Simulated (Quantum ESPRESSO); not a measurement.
**Projected density of states of magnetic ErN**

Aim: the densities of states of ErN in the lowest state of several starts.

Calculated with Quantum ESPRESSO 7.5; PBE; plane waves with SSSP 1.3 efficiency PBE potentials, no spin-orbit coupling.

The database entry behind the starting cell differs from later determinations by our own check (about 0.15 % long), so it need not match the best structure at ambient conditions.

### 1. The structure

Symmetry: Fm-3m, No. 225, cubic system. Conventional cell: a = 4.848 Å, b = 4.848 Å, c = 4.848 Å, α = 90.00°, β = 90.00°, γ = 90.00°. Er has 6 N at 2.42 Å nearest. N has 6 Er at 2.42 Å nearest. Farther neighbours and most contacts between anions are not listed.

As a file:

```cif
data_structure
_symmetry_space_group_name_H-M 'Fm-3m'
_symmetry_Int_Tables_number 225
_cell_length_a 4.8481
_cell_length_b 4.8481
_cell_length_c 4.8481
_cell_angle_alpha 90.000
_cell_angle_beta 90.000
_cell_angle_gamma 90.000
_cell_volume 113.95
loop_
_atom_site_label
_atom_site_type_symbol
_atom_site_symmetry_multiplicity
_atom_site_Wyckoff_symbol
_atom_site_fract_x
_atom_site_fract_y
_atom_site_fract_z
_atom_site_occupancy
Er1 Er 4 a 0.00000 0.00000 0.00000 1
N1 N 4 b 0.50000 0.00000 0.00000 1
```

The cell comes from the Crystallography Open Database.

### 2. Ground-state run

This state came out lowest in a comparison of starts that is told elsewhere.

Input file pw.in:

```
&CONTROL
  calculation = 'scf'
  prefix = 'pwscf'
  outdir = './tmp'
  pseudo_dir = './pseudo'
  disk_io = 'low'
/
&SYSTEM
  ibrav = 0
  celldm(1) = 8
  nat = 2
  ntyp = 2
  ecutwfc = 60
  ecutrho = 480
  nbnd = 26
  occupations = 'smearing'
  smearing = 'fd'
  degauss = 0.00999582
  nspin = 2
  starting_magnetization(1) = 0.1364
  starting_magnetization(2) = 0
/
&ELECTRONS
  conv_thr = 4d-09
  electron_maxstep = 150
  mixing_beta = 0.3
/
ATOMIC_SPECIES
Er    167.2590 Er.paw.z_22.atompaw.wentzcovitch.v1.2.upf
N      14.0070 N.pbe-n-radius_5.UPF
CELL_PARAMETERS alat
   0.0000000000000    0.5725988265499    0.5725988265499
   0.5725988265499    0.0000000000000    0.5725988265499
   0.5725988265499    0.5725988265499    0.0000000000000
ATOMIC_POSITIONS crystal
Er      0.0000000000    0.0000000000    0.0000000000
N       0.5000000000    0.5000000000    0.5000000000
K_POINTS automatic
8 8 8 0 0 0
```

Launch:

```sh
> OMP_NUM_THREADS=1 mpirun -n 2 pw.x -nk 2 -in pw.in > pw.out
```

What it wrote:

```text
Program PWSCF v.7.5 starts

     file Er.paw.z_22.atompaw.wentzcovitch.v1.2.upf: wavefunction(s)  6S 0P 5D 0D 4F 0F renormalized
     Message from routine setup:
     using ibrav=0 with symmetry is DISCOURAGED, use correct ibrav instead

     K-points division:     npool     =       2
     Subspace diagonalization in iterative solution of the eigenvalue problem:

     bravais-lattice index     =            0
     lattice parameter (alat)  =       8.0000  a.u.
     unit-cell volume          =     192.2433 (a.u.)^3
     number of atoms/cell      =            2
     number of atomic types    =            2
     number of electrons       =        27.00
     number of Kohn-Sham states=           26
     kinetic-energy cutoff     =      60.0000  Ry
     charge density cutoff     =     480.0000  Ry
     scf convergence threshold =      4.0E-09
     mixing beta               =       0.3000
     number of iterations used =            8  plain     mixing
     Exchange-correlation= PBE
                           (   1   4   3   4   0   0   0)

     celldm(1)=   8.000000  celldm(2)=   0.000000  celldm(3)=   0.000000
     celldm(4)=   0.000000  celldm(5)=   0.000000  celldm(6)=   0.000000

     crystal axes: (cart. coord. in units of alat)
               a(1) = (   0.000000   0.572599   0.572599 )
               a(2) = (   0.572599   0.000000   0.572599 )
               a(3) = (   0.572599   0.572599   0.000000 )

     reciprocal axes: (cart. coord. in units 2 pi/alat)
               b(1) = ( -0.873212  0.873212  0.873212 )
               b(2) = (  0.873212 -0.873212  0.873212 )
               b(3) = (  0.873212  0.873212 -0.873212 )

     PseudoPot. # 1 for Er read from file:
     Er.paw.z_22.atompaw.wentzcovitch.v1.2.upf
     Pseudo is Projector augmented-wave + core cor, Zval = 22.0

     PseudoPot. # 2 for N  read from file:
     N.pbe-n-radius_5.UPF
     Pseudo is Ultrasoft + core correction, Zval =  5.0

     atomic species   valence    mass     pseudopotential
     Er               22.00   167.25900     Er( 1.00)
     N                 5.00    14.00700     N ( 1.00)

     Starting magnetic structure
     atomic species   magnetization
     Er              0.136
     N               0.000

     48 Sym. Ops., with inversion, found

   Cartesian axes

     site n.     atom                  positions (alat units)
         1        Er     tau(   1) = (   0.0000000   0.0000000   0.0000000  )
         2        N      tau(   2) = (   0.5725988   0.5725988   0.5725988  )

     number of k points=    29  Fermi-Dirac smearing, width (Ry)=  0.0100
                       cart. coord. in units 2pi/alat
        k(    1) = (   0.0000000   0.0000000   0.0000000), wk =   0.0019531
        k(    2) = (   0.1091515   0.1091515  -0.1091515), wk =   0.0156250
        k(    3) = (   0.2183029   0.2183029  -0.2183029), wk =   0.0156250
        k(    4) = (   0.3274544   0.3274544  -0.3274544), wk =   0.0156250
        k(    5) = (  -0.4366059  -0.4366059   0.4366059), wk =   0.0078125
        [... 24 further k-points ...]

     Dense  grid:    34327 G-vectors     FFT dimensions: (  45,  45,  45)

     Smooth grid:    12039 G-vectors     FFT dimensions: (  32,  32,  32)

     Generating pointlists ...
     new r_m :   0.2362 (alat units)  1.8896 (a.u.) for type    1
     new r_m :   0.2362 (alat units)  1.8896 (a.u.) for type    2

     Initial potential from superposition of free atoms

     starting charge      26.9958, renormalised to      27.0000
     Starting wfcs are   36 randomized atomic wfcs
     Checking if some PAW data can be deallocated...

     Self-consistent Calculation

     iteration #  1     ecut=    60.00 Ry     beta= 0.30
     Davidson diagonalization with overlap
     ethr =  1.00E-02,  avg # of iterations =  6.8

     total energy              =    -906.12977409 Ry
     estimated scf accuracy    <       0.69787680 Ry

     total magnetization       =     3.00 Bohr mag/cell
     absolute magnetization    =     3.03 Bohr mag/cell

     iteration #  2     ecut=    60.00 Ry     beta= 0.30
     Davidson diagonalization with overlap
     ethr =  2.58E-03,  avg # of iterations =  1.6

     total energy              =    -905.72308528 Ry
     estimated scf accuracy    <       3.07765257 Ry

     total magnetization       =     1.04 Bohr mag/cell
     absolute magnetization    =     1.04 Bohr mag/cell

     [... further iterations left out ...]

     iteration # 15     ecut=    60.00 Ry     beta= 0.30
     Davidson diagonalization with overlap
     ethr =  3.27E-10,  avg # of iterations =  3.0

     total energy              =    -906.30062287 Ry
     estimated scf accuracy    <       0.00000004 Ry

     total magnetization       =     2.96 Bohr mag/cell
     absolute magnetization    =     2.96 Bohr mag/cell

     iteration # 16     ecut=    60.00 Ry     beta= 0.30
     Davidson diagonalization with overlap
     ethr =  1.58E-10,  avg # of iterations =  1.0

     Magnetic moment per site  (integrated on atomic sphere of radius R)
     atom   1 (R=0.236)  charge= 18.6402  magn=  2.7859
     atom   2 (R=0.236)  charge=  5.2053  magn=  0.1412

     End of self-consistent calculation

     [... lines left out ...]
     the Fermi energy is    15.7757 ev

!    total energy              =    -906.30062288 Ry
     estimated scf accuracy    <          1.3E-09 Ry
     smearing contrib. (-TS)   =      -0.03966088 Ry
     internal energy E=F+TS    =    -906.26096200 Ry

     The total energy is F=E-TS. E is the sum of the following terms:
     one-electron contribution =    -211.39209614 Ry
     hartree contribution      =     112.93851911 Ry
     xc contribution           =     -38.56279537 Ry
     ewald contribution        =    -280.89430932 Ry
     one-center paw contrib.   =    -488.35028028 Ry

     total magnetization       =     2.96 Bohr mag/cell
     absolute magnetization    =     2.96 Bohr mag/cell

     convergence has been achieved in  16 iterations

=------------------------------------------------------------------------------=
   JOB DONE.
=------------------------------------------------------------------------------=
```

Run time: 47 s. Hardware: 2 MPI ranks of Intel Xeon at 2.60GHz (Ice Lake), shared host; peak memory 0.51 GiB.

Spin moment in the atom's sphere by atom:

| atom | spin moment in the atom's sphere (μB) |
| --- | --- |
| Er1 | 2.79 |
| N2 | 0.14 |

Numbers from this step:

```
smearing term TS       : 0.5396 eV
magnetization          : 2.957 μB
absolute magnetization : 2.961 μB
final state            : ferromagnetic
```

### 3. Post-processing

Input file projwfc.in:

```
&PROJWFC
  prefix = 'pwscf'
  outdir = './tmp'
  filpdos = 'pdos'
  ngauss = 0
  degauss = 0.01
  DeltaE = 0.05
  Emin = 6.78
  Emax = 20.78
/
```

Launch:

```sh
> OMP_NUM_THREADS=1 mpirun -n 2 projwfc.x -nk 2 -in projwfc.in > projwfc.out
```

What it wrote:

```text
[banner, memory and clock lines left out]
Program PROJWFC v.7.5 starts

     [... lines left out ...]
     file Er.paw.z_22.atompaw.wentzcovitch.v1.2.upf: wavefunction(s)  6S 0P 5D 0D 4F 0F renormalized

     IMPORTANT: XC functional enforced from input :
     Exchange-correlation= PBE
                           (   1   4   3   4   0   0   0)
     Any further DFT definition will be discarded
     Please, verify this is what you really want

     G-vector sticks info

     Gaussian broadening (read from input): ngauss,degauss=   0    0.010000

     Calling projwave ....

  Problem Sizes
  natomwfc =           36
  nbnd     =           26
  nkstot   =           58
  npwx     =         1540
  nkb      =           40

     Atomic states used for projection
     (read from pseudopotential files):

     state #   1: atom   1 (Er ), wfc  1 (l=0 m= 1)
     state #   2: atom   1 (Er ), wfc  2 (l=0 m= 1)
     state #   3: atom   1 (Er ), wfc  3 (l=1 m= 1)
     state #   4: atom   1 (Er ), wfc  3 (l=1 m= 2)
     state #   5: atom   1 (Er ), wfc  3 (l=1 m= 3)
     state #   6: atom   1 (Er ), wfc  4 (l=1 m= 1)
     state #   7: atom   1 (Er ), wfc  4 (l=1 m= 2)
     state #   8: atom   1 (Er ), wfc  4 (l=1 m= 3)
     state #   9: atom   1 (Er ), wfc  5 (l=2 m= 1)
     state #  10: atom   1 (Er ), wfc  5 (l=2 m= 2)
     state #  11: atom   1 (Er ), wfc  5 (l=2 m= 3)
     state #  12: atom   1 (Er ), wfc  5 (l=2 m= 4)
     state #  13: atom   1 (Er ), wfc  5 (l=2 m= 5)
     state #  14: atom   1 (Er ), wfc  6 (l=2 m= 1)
     state #  15: atom   1 (Er ), wfc  6 (l=2 m= 2)
     state #  16: atom   1 (Er ), wfc  6 (l=2 m= 3)
     state #  17: atom   1 (Er ), wfc  6 (l=2 m= 4)
     state #  18: atom   1 (Er ), wfc  6 (l=2 m= 5)
     state #  19: atom   1 (Er ), wfc  7 (l=3 m= 1)
     state #  20: atom   1 (Er ), wfc  7 (l=3 m= 2)
     state #  21: atom   1 (Er ), wfc  7 (l=3 m= 3)
     state #  22: atom   1 (Er ), wfc  7 (l=3 m= 4)
     state #  23: atom   1 (Er ), wfc  7 (l=3 m= 5)
     state #  24: atom   1 (Er ), wfc  7 (l=3 m= 6)
     state #  25: atom   1 (Er ), wfc  7 (l=3 m= 7)
     state #  26: atom   1 (Er ), wfc  8 (l=3 m= 1)
     state #  27: atom   1 (Er ), wfc  8 (l=3 m= 2)
     state #  28: atom   1 (Er ), wfc  8 (l=3 m= 3)
     state #  29: atom   1 (Er ), wfc  8 (l=3 m= 4)
     state #  30: atom   1 (Er ), wfc  8 (l=3 m= 5)
     state #  31: atom   1 (Er ), wfc  8 (l=3 m= 6)
     state #  32: atom   1 (Er ), wfc  8 (l=3 m= 7)
     state #  33: atom   2 (N  ), wfc  1 (l=0 m= 1)
     state #  34: atom   2 (N  ), wfc  2 (l=1 m= 1)
     state #  35: atom   2 (N  ), wfc  2 (l=1 m= 2)
     state #  36: atom   2 (N  ), wfc  2 (l=1 m= 3)

 [... projections of the bands left out ...]

Lowdin Charges:

     Atom #   1: total charge =  21.7884, s =  2.2193, p =  5.6794, d =  2.2786, f = 11.6111
                 spin up      =  12.2702, s =  1.1097,
                 spin up      =  12.2702, p =  2.8545, pz=  0.9515, px=  0.9515, py=  0.9515,
                 spin up      =  12.2702, d =  1.1727, dz2=  0.2906, dxz=  0.1972, dyz=  0.1972, dx2-y2=  0.2906, dxy=  0.1972,
                 spin up      =  12.2702, f =  7.1332, fz3=  1.0073, fxz2=  1.0248, fyz2=  1.0248, fzx2-zy2=  1.0353, fxyz=  1.0053, fx3-3xy2=  1.0178, f3yx2-y3=  1.0178,
                 spin down    =   9.5182, s =  1.1095,
                 spin down    =   9.5182, p =  2.8249, pz=  0.9416, px=  0.9416, py=  0.9416,
                 spin down    =   9.5182, d =  1.1059, dz2=  0.2710, dxz=  0.1880, dyz=  0.1880, dx2-y2=  0.2710, dxy=  0.1880,
                 spin down    =   9.5182, f =  4.4779, fz3=  0.5846, fxz2=  0.6277, fyz2=  0.6277, fzx2-zy2=  0.6535, fxyz=  0.7635, fx3-3xy2=  0.6104, f3yx2-y3=  0.6104,
                 polarization =   2.7520, s =  0.0002, p =  0.0296, d =  0.0669, f =  2.6553
     Atom #   2: total charge =   5.1958, s =  1.3703, p =  3.8255, d =  0.0000, f =  0.0000
                 spin up      =   2.7010, s =  0.6882,
                 spin up      =   2.7010, p =  2.0127, pz=  0.6709, px=  0.6709, py=  0.6709,
                 spin up      =   2.7010, d =  0.0000, dz2=  0.0000, dxz=  0.0000, dyz=  0.0000, dx2-y2=  0.0000, dxy=  0.0000,
                 spin up      =   2.7010, f =  0.0000, fz3=  0.0000, fxz2=  0.0000, fyz2=  0.0000, fzx2-zy2=  0.0000, fxyz=  0.0000, fx3-3xy2=  0.0000, f3yx2-y3=  0.0000,
                 spin down    =   2.4948, s =  0.6820,
                 spin down    =   2.4948, p =  1.8127, pz=  0.6042, px=  0.6042, py=  0.6042,
                 spin down    =   2.4948, d =  0.0000, dz2=  0.0000, dxz=  0.0000, dyz=  0.0000, dx2-y2=  0.0000, dxy=  0.0000,
                 spin down    =   2.4948, f =  0.0000, fz3=  0.0000, fxz2=  0.0000, fyz2=  0.0000, fzx2-zy2=  0.0000, fxyz=  0.0000, fx3-3xy2=  0.0000, f3yx2-y3=  0.0000,
                 polarization =   0.2062, s =  0.0062, p =  0.2000, d =  0.0000, f =  0.0000
     Spilling Parameter:   0.0006
```

Run time: 3.6 s. Hardware: 2 MPI ranks; peak memory 0.2 GiB.

The density of states has structure finer than the step of the table below, so its rows give means over 0.5 eV, whole bins alone (the curve runs from -9.00 to 5.05 eV). Peaks (eV: height): up -2.35: 15.3; down -1.75: 3.04, -0.10: 18.3; Er1 f up -2.35: 14.4; Er1 f down -0.10: 17.5; N2 p up -3.75: 0.524, -2.65: 1.13, -1.85: 1.18, -1.25: 0.746.

Gaussian broadening of 0.136 eV on the SCF mesh. Density of states against energy, zero at the Fermi level; means over each step; values in states/eV/cell:

| energy (eV) | up | down | Er1 f up | Er1 f down | N2 p up | N2 p down |
| --- | --- | --- | --- | --- | --- | --- |
| -5.5 | 0 | 0 | 0 | 0 | 0 | 0 |
| -5.0 | 0.00293 | 6.0e-5 | 0 | 0 | 0.00141 | 2.8e-5 |
| -4.5 | 0.126 | 0.0205 | 0.00367 | 4.7e-5 | 0.0617 | 0.00988 |
| -4.0 | 0.403 | 0.223 | 0.0370 | 0.00287 | 0.198 | 0.111 |
| -3.5 | 0.760 | 0.620 | 0.149 | 0.0206 | 0.356 | 0.333 |
| -3.0 | 1.53 | 0.511 | 0.935 | 0.0277 | 0.365 | 0.292 |
| -2.5 | 9.17 | 0.629 | 7.90 | 0.0384 | 0.677 | 0.379 |
| -2.0 | 5.28 | 2.01 | 3.95 | 0.163 | 0.801 | 1.23 |
| -1.5 | 1.35 | 1.89 | 0.355 | 0.414 | 0.656 | 1.05 |
| -1.0 | 0.829 | 0.0975 | 0.144 | 0.0414 | 0.467 | 0.0439 |
| -0.5 | 0.451 | 1.49 | 0.0533 | 1.43 | 0.306 | 0.00184 |
| 0.0 | 0.0957 | 11.2 | 0.00716 | 10.5 | 0.0645 | 0.173 |
| 0.5 | 0.0325 | 1.19 | 4.3e-4 | 0.799 | 0.00383 | 0.233 |
| 1.0 | 0.0514 | 0.183 | 5.8e-4 | 0.0756 | 0.00982 | 0.0628 |
| 1.5 | 0.117 | 0.102 | 0.00108 | 0.0119 | 0.0156 | 0.0235 |
| 2.0 | 0.179 | 0.149 | 0.00160 | 0.00977 | 0.0365 | 0.0256 |
| 2.5 | 0.136 | 0.106 | 5.0e-4 | 0.00635 | 0.0153 | 0.0265 |
| 3.0 | 0.334 | 0.324 | 0.00149 | 0.00832 | 0.0517 | 0.0399 |
| 3.5 | 0.421 | 0.271 | 0.00142 | 0.00644 | 0.0587 | 0.0512 |
| 4.0 | 0.269 | 0.408 | 4.2e-4 | 0.00620 | 0.0245 | 0.0496 |
| 4.5 | 0.378 | 0.311 | 7.0e-4 | 0.00271 | 0.0640 | 0.0422 |

### 4. Summary of results

```
state                      : ferromagnetic
largest moment in a sphere : 2.79 μB
```

What this shows: The density of states (up) has its highest peak at -2.35 eV. These are Kohn–Sham states without spin–orbit coupling, on the mesh of the self-consistent run. Open 4f shells have many stationary orbital fillings, so the state need not be the lowest, and spin-only moments miss the orbital part. Without a U the 4f states are treated as itinerant, which they seldom are. Energies are free energies at an electronic temperature of 1580 K, which lowers moments and differences where the moments are itinerant.

[Logs and program files are shortened in this print: banners, set-up blocks, solver, clock and traceback lines can be left out without a mark of their own.]

[Logs are printed without paths, hosts, clocks, repeated set-up lines and the standing remarks that a program may print on its own settings, such as how far it seeks lower states.]

[Hosts, paths, dates, database ids (printed as entryN), source tags and the programs' standing remarks are cut or masked in the printed files.]

[Where a cell is said to come from a database of computed structures, the database is the Materials Project.]
